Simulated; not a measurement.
# Charge state −1 of Pt_Zn in ZnS (F-43m)

Aim: the structure, spin and electronic states of Pt_Zn in ZnS (F-43m) with charge −1. The model is a cell of 54 host atoms with 1 Zn taken out and 1 Pt put in.

Program: an electronic-structure code. Level of theory: plane-wave PAW DFT, r2SCAN; relaxation and single points of a defect supercell at fixed charge in a uniform background. Results are calculated unless marked as measured.

## Step 1: Starting point

The cell holds 54 atoms: 26 Zn, 27 S and 1 Pt. Cell: a = 11.435 Å, b = 11.435 Å, c = 11.435 Å, α = 60.0°, β = 60.0°, γ = 60.0°. It derives from ZnS (space group F-43m). Nearest the centre at fractional (0.667, 0.333, 0.667): Pt47 at 0.00 Å, S22 at 2.33 Å, S40 at 2.33 Å, S24 at 2.33 Å, S28 at 2.33 Å, Zn43 at 3.81 Å, Zn35 at 3.81 Å, Zn11 at 3.81 Å. The cell carries charge −1.

Known beforehand: the electronic dielectric constant, 6.09, and the static one, 9.21, computed on the host (DFPT, PBEsol, on the r2SCAN cell), and a cell off the functional's own equilibrium shifts the ionic part.

The cell's shortest repeat is 11.4 Å.

Spin is on, and the cell's moment is fixed at 1 μB.

## Step 2: Relaxation, r2SCAN

Random displacements of about 0.05 Å break the site symmetry at the start, so that the relaxation can reach a distorted minimum if there is one. Forces are taken at one point at (¼, ¼, ¼). The cell holds 1 electron more than the neutral one, with a uniform background that keeps it neutral on the whole. The electron count is odd, so at least one spin is unpaired; this run locks the moment at 1 μB.

qm1_M1.relax/input.yaml reads:

```yaml
crystal:
  lattice:
    - [0.0, 8.08548368, 8.08548368]
    - [8.08548368, 0.0, 8.08548368]
    - [8.08548368, 8.08548368, 0.0]
  atoms:
    - { symbol: Zn, position: [0.0, 0.0, 0.0] }
    - { symbol: S, position: [0.25, 0.25, 0.25] }
    - { symbol: Zn, position: [0.0, 0.0, 0.33333333] }
    - { symbol: S, position: [0.25, 0.25, 0.58333333] }
    - { symbol: Zn, position: [0.0, 0.0, 0.66666667] }
    - { symbol: S, position: [0.25, 0.25, 0.91666667] }
    - { symbol: Zn, position: [0.0, 0.33333333, 0.0] }
    - { symbol: S, position: [0.25, 0.58333333, 0.25] }
    - { symbol: Zn, position: [0.0, 0.33333333, 0.33333333] }
    - { symbol: S, position: [0.25, 0.58333333, 0.58333333] }
    - { symbol: Zn, position: [0.0, 0.33333333, 0.66666667] }
    - { symbol: S, position: [0.25, 0.58333333, 0.91666667] }
    - { symbol: Zn, position: [0.0, 0.66666667, 0.0] }
    - { symbol: S, position: [0.25, 0.91666667, 0.25] }
    - { symbol: Zn, position: [0.0, 0.66666667, 0.33333333] }
    - { symbol: S, position: [0.25, 0.91666667, 0.58333333] }
    - { symbol: Zn, position: [0.0, 0.66666667, 0.66666667] }
    - { symbol: S, position: [0.25, 0.91666667, 0.91666667] }
    - { symbol: Zn, position: [0.33333333, 0.0, 0.0] }
    - { symbol: S, position: [0.58333333, 0.25, 0.25] }
    - { symbol: Zn, position: [0.33333333, 0.0, 0.33333333] }
    - { symbol: S, position: [0.58333333, 0.25, 0.58333333] }
    - { symbol: Zn, position: [0.33333333, 0.0, 0.66666667] }
    - { symbol: S, position: [0.58333333, 0.25, 0.91666667] }
    - { symbol: Zn, position: [0.33333333, 0.33333333, 0.0] }
    - { symbol: S, position: [0.58333333, 0.58333333, 0.25] }
    - { symbol: Zn, position: [0.33333333, 0.33333333, 0.33333333] }
    - { symbol: S, position: [0.58333333, 0.58333333, 0.58333333] }
    - { symbol: Zn, position: [0.33333333, 0.33333333, 0.66666667] }
    - { symbol: S, position: [0.58333333, 0.58333333, 0.91666667] }
    - { symbol: Zn, position: [0.33333333, 0.66666667, 0.0] }
    - { symbol: S, position: [0.58333333, 0.91666667, 0.25] }
    - { symbol: Zn, position: [0.33333333, 0.66666667, 0.33333333] }
    - { symbol: S, position: [0.58333333, 0.91666667, 0.58333333] }
    - { symbol: Zn, position: [0.33333333, 0.66666667, 0.66666667] }
    - { symbol: S, position: [0.58333333, 0.91666667, 0.91666667] }
    - { symbol: Zn, position: [0.66666667, 0.0, 0.0] }
    - { symbol: S, position: [0.91666667, 0.25, 0.25] }
    - { symbol: Zn, position: [0.66666667, 0.0, 0.33333333] }
    - { symbol: S, position: [0.91666667, 0.25, 0.58333333] }
    - { symbol: Zn, position: [0.66666667, 0.0, 0.66666667] }
    - { symbol: S, position: [0.91666667, 0.25, 0.91666667] }
    - { symbol: Zn, position: [0.66666667, 0.33333333, 0.0] }
    - { symbol: S, position: [0.91666667, 0.58333333, 0.25] }
    - { symbol: Zn, position: [0.66666667, 0.33333333, 0.33333333] }
    - { symbol: S, position: [0.91666667, 0.58333333, 0.58333333] }
    - { symbol: Pt, position: [0.66666667, 0.33333333, 0.66666667] }
    - { symbol: S, position: [0.91666667, 0.58333333, 0.91666667] }
    - { symbol: Zn, position: [0.66666667, 0.66666667, 0.0] }
    - { symbol: S, position: [0.91666667, 0.91666667, 0.25] }
    - { symbol: Zn, position: [0.66666667, 0.66666667, 0.33333333] }
    - { symbol: S, position: [0.91666667, 0.91666667, 0.58333333] }
    - { symbol: Zn, position: [0.66666667, 0.66666667, 0.66666667] }
    - { symbol: S, position: [0.91666667, 0.91666667, 0.91666667] }
  host:
    repeats: [3, 3, 3]
    atoms:
      - { symbol: Zn, position: [0.0, 0.0, 0.0] }
      - { symbol: S, position: [0.75, 0.75, 0.75] }
total_charge: -1
basis:
  ecutwfc: 500
  xc_grid: 2
hamiltonian:
  xc: r2scan
  pseudopotentials: { kind: paw, paw: { folder: soft_1 } }
kpoints:
  mp_grid: { grid: [1, 1, 1], shift: [0.25, 0.25, 0.25] }
magnetization:
  spin_polarized: true
  initial_magnetization: 1
  spin_locking: { lock_magnetization: hard }
scf:
  occupations: { method: fixed }
  max_iter: 60
output:
  forces: true
  charged_corrections:
    epsilon: 6.09
    static_epsilon: 9.21
    defect_position: [0.666667, 0.333333, 0.666667]
relax:
  f_tol: 0.02
  max_steps: 80
  random_displacement: { amplitude: 0.05, seed: 2991 }
checkpoint:
  write: "../qm1_M1.relax.run"
  compress: false
  write_wavefunctions: true
  write_every: 100000
```

The run is started by

```bash
$ dft run input.yaml --threads 4 --pin off --max-ram 15073MiB --backend cpu --events-out ev --progress --plain --runs-dir out
```

Numbers of over 12 decimals in the logs are rounded to 6 here.

Output:

```text
[... repeated set-up lines and file paths are left out, and long positions are rounded to six places ...]
Warning: This run holds its total moment fixed (magnetization.spin_locking.lock_magnetization: hard) and mixes its density by anderson or broyden (scf.mixing.algorithm, typed or taken by auto). [...]
Engine: dft, aarch64-unknown-linux-gnu
Pseudopotentials: kind: paw
Pseudopotential: Zn, paw, valence charge 12, recommended cutoff 500 eV (meta_gga), soft_1/Zn.paw
Pseudopotential: S, paw, valence charge 6, recommended cutoff 500 eV (meta_gga), soft_1/S.paw
Pseudopotential: Pt, paw, valence charge 18, recommended cutoff 500 eV (meta_gga), soft_1/Pt.paw
Functional definition: r2SCAN
  parameter k0 = 0.174
  parameter k1 = 0.065
  parameter a1 = 4.9479
  exchange = r2scan_x(k0 = k0, k1 = k1, a1 = a1)
  correlation = r2scan_c
Crystal: 54 atoms, lattice volume = 1057.178 Å³
Basis set: ecut = 500 eV, 26813 PW (Γ), exchange–correlation on 180×180×180 points (8 copies of the dense FFT grid, shifted against one another)
Bands: 301, of which v1, the nominal top of the filled ones, is band 247 counted from 1 (246 counted from 0)
Symmetry: 1 space group operations
k-points: 1
Non-local potential: Zn, projectors of the file, l = 0: 2, l = 1: 2, l = 2: 3, l = 3: 1
Non-local potential: S, projectors of the file, l = 0: 2, l = 1: 2, l = 2: 1
Non-local potential: Pt, projectors of the file, l = 0: 3, l = 1: 2, l = 2: 2, l = 3: 1
PAW form: soft (Blöchl's): semilocal exchange-correlation on the pseudo side does not see the compensation charge
PAW frozen core: Zn, regenerated for the run's functional (the file was generated under x = pbe(κ = 0.804, μ = 0.219515), c = pbe(β = 0.066725))
PAW frozen core: S, regenerated for the run's functional (the file was generated under x = pbe(κ = 0.804, μ = 0.219515), c = pbe(β = 0.066725))
PAW frozen core: Pt, regenerated for the run's functional (the file was generated under x = pbe(κ = 0.804, μ = 0.219515), c = pbe(β = 0.066725))
PAW one-centre angular grid: Zn, 590 points (default); XC on 160 Gauss nodes
PAW one-centre angular grid: S, 302 points (default); XC on 160 Gauss nodes
PAW one-centre angular grid: Pt, 590 points (default); XC on 160 Gauss nodes
Initial density: superposition of atomic densities (chi_scale 0.1, normalization cell, long waves kept (reshape's long-wave potential 0.19 eV rms))
Starting moments: Σ|m| = 1 μB on 54 of 54 sites
Initial wavefunctions: pseudopotential atomic-orbital guess
Functional: x = r2scan, c = r2scan; τ floored in thin density (d = 2e-4 eV/Å³)
SCF iter   1: F=—  HF=-123502.705170 eV  |F-HF|=—  |Δ(HF+E_count)|=         —  Δρ=2.67e-2 (↑2.27e-2 ↓2.67e-2)  dr2=1.76e1  dr2_τ=1.84e-1  dr2_m=2.05e-1  M=1.000 μB ∫|m|=1.047 μB  β_m=1.20  ethr=3.10e-3  ⟨swp⟩=5.0  Hψ=2214  notcnv=0  defer=96
preconditioner: auto → Resta (q_TF=auto, 2.403 Å⁻¹)  ε∞=5.6  [insulator: Δε(μ)=0.104 eV  Ē_g=11.691 eV  n_scr=258 (ndim 8)  ℏωp=25.2 eV  f_vac=0.000  ε∞_Penn≈5.6]
spin=Collinear: Resta preconditioning applied to the charge; magnetization (m = ρ↑ − ρ↓) channel mixes plain (no charge-response kernel on spin).
SCF iter   2: F=—  HF=-123501.937791 eV  |F-HF|=—  |Δ(HF+E_count)|=   7.67e-1  Δρ=1.45e-2 (↑1.45e-2 ↓1.45e-2)  dr2=5.95e0  dr2_τ=3.79e-2  dr2_m=1.89e-3  M=1.000 μB ∫|m|=1.176 μB  β_m=1.20  ethr=3.10e-3  ⟨swp⟩=2.0  Hψ=962  notcnv=0  defer=101  κ⁻¹=1.0e0(r=1)
SCF iter   3: F=—  HF=-123501.900430 eV  |F-HF|=—  |Δ(HF+E_count)|=   3.74e-2  Δρ=7.76e-3 (↑7.76e-3 ↓7.66e-3)  dr2=1.89e0  dr2_τ=6.98e-3  dr2_m=1.18e-3  M=1.000 μB ∫|m|=1.240 μB  β_m=1.20  ethr=1.21e-3  ⟨swp⟩=2.5  Hψ=668  notcnv=0  defer=105  κ⁻¹=7.6e-2(r=2)
SCF iter   4: F=—  HF=-123501.950858 eV  |F-HF|=—  |Δ(HF+E_count)|=   5.04e-2  Δρ=2.42e-3 (↑2.27e-3 ↓2.42e-3)  dr2=2.24e-1  dr2_τ=9.02e-4  dr2_m=1.20e-3  M=1.000 μB ∫|m|=1.227 μB  β_m=1.20  ethr=3.84e-4  ⟨swp⟩=3.5  Hψ=1002  notcnv=0  defer=105  κ⁻¹=1.4e-2(r=3)
SCF iter   5: F=—  HF=-123501.989073 eV  |F-HF|=—  |Δ(HF+E_count)|=   3.82e-2  Δρ=1.31e-3 (↑1.31e-3 ↓1.23e-3)  dr2=4.83e-2  dr2_τ=3.10e-4  dr2_m=4.02e-4  M=1.000 μB ∫|m|=1.211 μB  β_m=1.20  ethr=4.55e-5  ⟨swp⟩=3.5  Hψ=1001  notcnv=0  defer=105  κ⁻¹=1.8e-3(r=4)
SCF iter   6: F=—  HF=-123501.998135 eV  |F-HF|=—  |Δ(HF+E_count)|=   9.06e-3  Δρ=7.83e-4 (↑6.97e-4 ↓7.83e-4)  dr2=1.51e-2  dr2_τ=9.35e-5  dr2_m=2.49e-4  M=1.000 μB ∫|m|=1.211 μB  β_m=1.20  ethr=9.79e-6  ⟨swp⟩=2.5  Hψ=1083  notcnv=0  defer=105  κ⁻¹=6.3e-4(r=5)
SCF iter   7: F=—  HF=-123502.000859 eV  |F-HF|=—  |Δ(HF+E_count)|=   2.72e-3  Δρ=2.94e-4 (↑2.94e-4 ↓2.56e-4)  dr2=2.38e-3  dr2_τ=2.82e-5  dr2_m=7.15e-5  M=1.000 μB ∫|m|=1.209 μB  β_m=1.20  ethr=3.06e-6  ⟨swp⟩=2.0  Hψ=1001  notcnv=0  defer=105  κ⁻¹=3.7e-4(r=6)
SCF iter   8: F=—  HF=-123502.002092 eV  |F-HF|=—  |Δ(HF+E_count)|=   1.23e-3  Δρ=1.73e-4 (↑1.64e-4 ↓1.73e-4)  dr2=8.48e-4  dr2_τ=5.78e-6  dr2_m=3.52e-6  M=1.000 μB ∫|m|=1.209 μB  β_m=1.20  ethr=4.83e-7  ⟨swp⟩=2.0  Hψ=894  notcnv=0  defer=104  κ⁻¹=3.4e-5(r=7)
SCF iter   9: F=—  HF=-123502.002526 eV  |F-HF|=—  |Δ(HF+E_count)|=   4.33e-4  Δρ=8.64e-5 (↑8.64e-5 ↓8.63e-5)  dr2=2.34e-4  dr2_τ=1.31e-6  dr2_m=1.35e-6  M=1.000 μB ∫|m|=1.210 μB  β_m=1.20  ethr=1.72e-7  ⟨swp⟩=2.0  Hψ=1079  notcnv=0  defer=105  κ⁻¹=1.0e-5(r=8)
SCF iter  10: F=—  HF=-123502.002704 eV  |F-HF|=—  |Δ(HF+E_count)|=   1.79e-4  Δρ=5.44e-5 (↑4.60e-5 ↓5.44e-5)  dr2=6.99e-5  dr2_τ=7.01e-7  dr2_m=3.24e-6  M=1.000 μB ∫|m|=1.210 μB  β_m=1.20  ethr=4.75e-8  ⟨swp⟩=2.0  Hψ=999  notcnv=0  defer=105  κ⁻¹=6.0e-6(r=8)
SCF iter  11: F=—  HF=-123502.002698 eV  |F-HF|=—  |Δ(HF+E_count)|=   6.65e-6  Δρ=5.56e-5 (↑2.94e-5 ↓5.56e-5)  dr2=4.42e-5  dr2_τ=5.56e-7  dr2_m=3.23e-6  M=1.000 μB ∫|m|=1.210 μB  β_m=1.20  ethr=1.42e-8  ⟨swp⟩=2.0  Hψ=999  notcnv=0  defer=105  κ⁻¹=3.4e-6(r=8)
SCF iter  12: F=—  HF=-123502.002697 eV  |F-HF|=—  |Δ(HF+E_count)|=   4.89e-7  Δρ=5.47e-5 (↑2.83e-5 ↓5.47e-5)  dr2=4.13e-5  dr2_τ=4.25e-7  dr2_m=2.52e-6  M=1.000 μB ∫|m|=1.210 μB  β_m=1.20  ethr=8.96e-9  ⟨swp⟩=2.0  Hψ=999  notcnv=0  defer=105  κ⁻¹=3.4e-6(r=8)
SCF iter  13: F=—  HF=-123502.002700 eV  |F-HF|=—  |Δ(HF+E_count)|=   2.43e-6  Δρ=4.63e-5 (↑2.78e-5 ↓4.63e-5)  dr2=3.40e-5  dr2_τ=2.72e-7  dr2_m=1.39e-6  M=1.000 μB ∫|m|=1.210 μB  β_m=1.20  ethr=8.37e-9  ⟨swp⟩=2.5  Hψ=1000  notcnv=0  defer=105  κ⁻¹=1.6e-5(r=8)
SCF iter  14: F=—  HF=-123502.002697 eV  |F-HF|=—  |Δ(HF+E_count)|=   2.55e-6  Δρ=2.54e-5 (↑2.27e-5 ↓2.54e-5)  dr2=1.75e-5  dr2_τ=6.66e-8  dr2_m=8.26e-8  M=1.000 μB ∫|m|=1.211 μB  β_m=1.20  ethr=6.90e-9  ⟨swp⟩=3.0  Hψ=1068  notcnv=0  defer=105  κ⁻¹=4.2e-5(r=8)
[...]
relax step  11: F+E_penalty+E_count = -123502.94518599 eV  Δ(F+E_penalty+E_count) = +1.420e-2 eV  max|allowed force component| = 3.129e-1 eV/Å  Δτ_max = 0.2000 Å  (11 SCF iters, dr2 threshold 1.95e-6 eV, rejected (line search))
relax step  12: F+E_penalty+E_count = -123502.96988036 eV  Δ(F+E_penalty+E_count) = -1.049e-2 eV  max|allowed force component| = 2.215e-1 eV/Å  Δτ_max = 0.0973 Å  (13 SCF iters, accepted)
relax step  13: F+E_penalty+E_count = -123502.97451090 eV  Δ(F+E_penalty+E_count) = -4.631e-3 eV  max|allowed force component| = 1.399e-1 eV/Å  Δτ_max = 0.0720 Å  (8 SCF iters, dr2 threshold 8.30e-6 eV, accepted)
relax step  14: F+E_penalty+E_count = -123502.97546370 eV  Δ(F+E_penalty+E_count) = -9.528e-4 eV  max|allowed force component| = 5.519e-2 eV/Å  Δτ_max = 0.0349 Å  (8 SCF iters, dr2 threshold 7.81e-6 eV, accepted)
relax step  15: F+E_penalty+E_count = -123502.97748780 eV  Δ(F+E_penalty+E_count) = -2.024e-3 eV  max|allowed force component| = 1.024e-2 eV/Å  Δτ_max = 0.0189 Å  (9 SCF iters, dr2 threshold 4.74e-7 eV, accepted)
iter 1 solved again at ethr=1.52e-11 eV; its pass at ethr=3.10e-3 eV (dr2=7.50e-8 eV) is discarded
SCF iter   1: F=—  HF=-123502.977488 eV  |F-HF|=—  |Δ(HF+E_count)|=         —  Δρ=1.56e-6 (↑1.56e-6 ↓1.52e-6)  dr2=7.51e-8  dr2_τ=6.42e-10  dr2_m=5.08e-10  M=1.000 μB ∫|m|=1.170 μB  β_m=1.20  ethr=1.52e-11  ⟨swp⟩=1.0  Hψ=1536  notcnv=0  defer=101
SCF iter   2: F=-123502.977488 eV  HF=-123502.977488 eV  |F-HF|=1.61e-8  |Δ(HF+E_count)|=   1.73e-8  Δρ=1.16e-6 (↑1.16e-6 ↓1.10e-6)  dr2=4.63e-8  dr2_τ=3.27e-10  dr2_m=6.25e-11  M=1.000 μB ∫|m|=1.170 μB  ethr=1.52e-11  ⟨swp⟩=3.0  Hψ=1594  notcnv=0
SCF 16 converged in 2 iterations: F = -123502.977488 eV  dr2 = 4.63e-8
relax step  16: F+E_penalty+E_count = -123502.97748781 eV  Δ(F+E_penalty+E_count) = -7.843e-9 eV  max|allowed force component| = 1.025e-2 eV/Å  Δτ_max = 0.0000 Å  (2 SCF iters, accepted)
NSCF: frozen V_eff on 1 k-points
the band table was solved once a step of the walk had ended and its energy, with any forces and stress, was formed, with the checks that follow a solve (2640 applications of the Hamiltonian). They found nothing against the state; [...]
iter 1 solved again at ethr=9.37e-12 eV; its pass at ethr=3.10e-3 eV (dr2=4.62e-8 eV) is discarded
SCF iter   1: F=—  HF=-123502.977488 eV  |F-HF|=—  |Δ(HF+E_count)|=         —  Δρ=1.16e-6 (↑1.16e-6 ↓1.10e-6)  dr2=4.62e-8  dr2_τ=3.27e-10  dr2_m=6.27e-11  M=1.000 μB ∫|m|=1.170 μB  β_m=1.20  ethr=9.37e-12  ⟨swp⟩=1.0  Hψ=1678  notcnv=0
SCF iter   2: F=-123502.977488 eV  HF=-123502.977488 eV  |F-HF|=9.84e-9  |Δ(HF+E_count)|=   1.03e-8  Δρ=8.67e-7 (↑8.67e-7 ↓8.34e-7)  dr2=2.96e-8  dr2_τ=1.81e-10  dr2_m=2.54e-11  M=1.000 μB ∫|m|=1.170 μB  ethr=9.37e-12  ⟨swp⟩=3.0  Hψ=1110  notcnv=0
SCF 17 converged in 2 iterations: F = -123502.977488 eV  dr2 = 2.96e-8
NSCF: frozen V_eff on 1 k-points
the band table was solved once a step of the walk had ended and its energy, with any forces and stress, was formed, with the checks that follow a solve (1847 applications of the Hamiltonian). They found nothing against the state; [...]
SCF converged after 2 iterations
Stability not checked: this state was not tested for a lower state beside it, because the mixer in use, unlike msr1, does not test its closes by its own steps (another_mixer; see scf.mixing.algorithm and scf.lower_state_search)
Magnetization: 1.0000 μB (247.0000 up, 246.0000 down)
Absolute magnetization: 1.1735 μB (∫|ρ↑−ρ↓|, with the PAW one-centre terms)
Spin contamination: 0.0047 ħ² per cell (⟨S²⟩ above its minimum at these occupations)
Per-site moments (μB) at R_I (Å): [(3.2054552349260556e-5, 0.958343), (0.00356665, 0.960026), (-1.3957400103836178e-5, 0.959967), [... 51 left out ...]
Free energy (F): -123502.977488 eV
Harris-Foulkes:  -123502.977488 eV  (|F-HF|=9.84e-9)
Internal energy: -123502.977488 eV  (E = F + TS)
E sigma→0 (E₀):  -123502.977488 eV
Fermi energy:    6.777946 (↑ 6.777946, ↓ 6.754795) eV
--- Per-component energies (eV) ---
  E_band       = -377.323223
  E_kinetic    = 7278.427317
  E_local      = -61877.057949  (includes V_loc(G=0)·N_el)
  E_nonlocal   = 22627.218611
  E_hartree    = 23702.917978
  E_xc         = -4318.376493
  E_vxc        = -4057.916934  (∫ρ·V_xc dr)
  E_paw        = -75999.391181  (= ΣΔE_a)
  E_vpaw       = -11956.280395  (= ΣTr[D̂ρ^β])
  E_aug_tail   = 0.002558  (compensation charges beyond the density's cutoff)
  E_vtau       = 202.449056  (kinetic-family band-sum trace: ∫τ·v_τ [+ j·A + Jᵃ·Aᵃ] dr)
  E_ewald      = -34908.774973
  E_core_change = -7.943357  (= ΣΔE_core)
  E_smearing   = -0.000000  (= −TS)
  E_closure    = -0.000000  (closes the sum)
  E_deformation_potential = -12.106212  (in the stress; not in F)
  Σ components = -123502.977488   (vs F -123502.977488, Δ=0.00e0)
--- Forces (eV/Å), atoms counted from 1 ---
  atom   1  Zn     0.00023105     0.00143700    -0.00281456
  atom   2  S     -0.00394026    -0.00336998     0.00462532
  [... 8 atoms left out ...]
  atom  11  Zn    -0.00366390     0.00070158    -0.00513347
  [... 10 atoms left out ...]
  atom  22  S     -0.00070010    -0.00454841     0.00306946
  [... 1 atom left out ...]
  atom  24  S     -0.00255430    -0.00138835     0.00506470
  atom  25  Zn    -0.00118090     0.00565839    -0.00064821
  [... 2 atoms left out ...]
  atom  28  S     -0.00390826     0.00716164     0.00164880
  [... 6 atoms left out ...]
  atom  35  Zn    -0.00132991     0.00025139    -0.00293837
  [... 4 atoms left out ...]
  atom  40  S      0.01026593    -0.00314775    -0.00078144
  [... 2 atoms left out ...]
  atom  43  Zn    -0.00139210    -0.00266837    -0.00078083
  [... 3 atoms left out ...]
  atom  47  Pt     0.00277413     0.00339196     0.00196134
  [... 5 atoms left out ...]
  atom  53  Zn    -0.00080283    -0.00299916    -0.00125914
  [... 1 atom left out ...]
  max |Σ_I F_I| component: 7.98e-4 eV/Å
--- Charged-cell corrections in eV (Makov–Payne, q = -1.000 e, ε = 9.210) ---
  F (periodic)     = -123502.977488  (uncorrected; the corrections below are reported, never added to it)
  E_corr1          = +0.221642  (monopole, q²α_M/2εL)
  F Makov-Payne    = -123502.755846  (F + E_corr1; no measured alignment; for a localised charge, not one spread in a band: unchecked)
  no potential alignment in this run, which stands beside a crystal: run the host's input off dft write-host-input, and read the two finished runs by dft place-levels (neither reads a slab, a wire or a sheet, whose cell leaves a vacuum)
--- Band table (eV) ---
  k-point 0 ↑: bands = ["-92.6076", "-46.5538", "-46.5005", "-45.7044", [... 293 left out ...] "12.9619", "13.0791", "13.0915", "13.1344"]
  k-point 0 ↓: bands = ["-92.2709", "-46.0665", "-45.8678", "-45.5665", [... 293 left out ...] "12.9974", "13.0889", "13.0980", "13.1440"]
--- Relaxed structure (16 steps of the walk, 15 accepted, 0 SCFs on fresh bases) ---
  F+E_penalty+E_count = -123502.97748781 eV   max|allowed force component| = 1.025e-2 eV/Å
  atoms:
    - { symbol: Zn, position: [-0.001334, 0.001193, 0.000287] }
    - { symbol: S, position: [0.247880, 0.250798, 0.253479] }
    [... 8 atoms left out ...]
    - { symbol: Zn, position: [-0.008260, 0.332708, 0.666615] }
    [... 10 atoms left out ...]
    - { symbol: S, position: [0.580910, 0.227121, 0.581684] }
    [... 1 atom left out ...]
    - { symbol: S, position: [0.582932, 0.251890, 0.917002] }
    - { symbol: Zn, position: [0.340406, 0.329478, 0.001923] }
    [... 2 atoms left out ...]
    - { symbol: S, position: [0.587816, 0.602226, 0.579490] }
    [... 6 atoms left out ...]
    - { symbol: Zn, position: [0.339660, 0.666021, 0.667312] }
    [... 4 atoms left out ...]
    - { symbol: S, position: [0.902219, 0.258006, 0.582624] }
    [... 2 atoms left out ...]
    - { symbol: Zn, position: [0.661968, 0.328327, 0.003364] }
    [... 3 atoms left out ...]
    - { symbol: Pt, position: [0.651965, 0.370601, 0.598951] }
    [... 5 atoms left out ...]
    - { symbol: Zn, position: [0.671608, 0.667316, 0.673138] }
    [... 1 atom left out ...]
```

It took 20 min on 4 threads of Arm Neoverse V1, shared host; peak memory 5 GiB; 80 min of CPU time.

Step by step:

| step | energy less that of the first step (eV) | largest force component (eV/Å) |
| --- | --- | --- |
| 1 | 0.0000 | 1.1544 |
| 2 | -0.6154 | 0.4195 |
| 3 | -0.7378 | 0.3715 |
| 4 | -0.7998 | 0.1060 |
| 5 | -0.8105 | 0.1109 |
| 6 | -0.8252 | 0.3126 |
| 7 | -0.8576 | 0.4732 |
| 8 | -0.8975 | 0.1802 |
| 9 | -0.9204 | 0.2607 |
| 10 | -0.9567 | 0.1073 |
| 11 | -0.9425 | 0.3129 |
| 12 | -0.9672 | 0.2215 |
| 13 | -0.9718 | 0.1399 |
| 14 | -0.9728 | 0.0552 |
| 15 | -0.9748 | 0.0102 |
| 16 | -0.9748 | 0.0102 |

Relaxation step 11 was tried and not accepted.

The atoms that moved most (Å, from the sites as typed, ahead of the random displacement, the mean shift of all atoms taken out):

| atom | dx | dy | dz | length |
| --- | --- | --- | --- | --- |
| Pt47 | -0.252 | -0.668 | 0.179 | 0.737 |
| S22 | -0.204 | -0.035 | -0.208 | 0.294 |
| S28 | 0.116 | 0.003 | 0.185 | 0.219 |
| Zn41 | -0.068 | 0.090 | -0.098 | 0.150 |
| S40 | 0.053 | -0.125 | -0.056 | 0.146 |
| Zn53 | 0.051 | 0.090 | 0.042 | 0.112 |
| Zn11 | -0.012 | -0.069 | -0.075 | 0.103 |
| Zn5 | 0.063 | -0.067 | 0.006 | 0.092 |

The largest force component ends at 0.0102 eV/Å, within the tolerance of 0.02 eV/Å. The energy fell by 0.97 eV, counted from the randomly displaced start.

Neighbours of Pt47 at the end:

| atom | distance (Å) |
| --- | --- |
| S22 | 2.282 |
| S28 | 2.288 |
| S40 | 2.430 |
| S24 | 2.993 |
| Zn45 | 3.107 |
| Zn51 | 3.243 |
| Zn29 | 3.538 |
| Zn35 | 3.544 |
| Zn9 | 3.546 |

(Part 1 of 2 ends here.)

[Logs are printed without paths, hosts, clocks, repeated set-up lines and the standing remarks that a program may print on its own settings, such as how far it seeks lower states.]

[Hosts, paths, dates, database ids (printed as entryN), source tags and the programs' standing remarks are cut or masked in the printed files.]

[A defect's name tells the site on which it was built; relaxed atoms can leave that site.]

[For some hosts the program warned that the k-mesh of the response run may be too coarse for force constants and the static dielectric constant; such warnings are not shown here.]
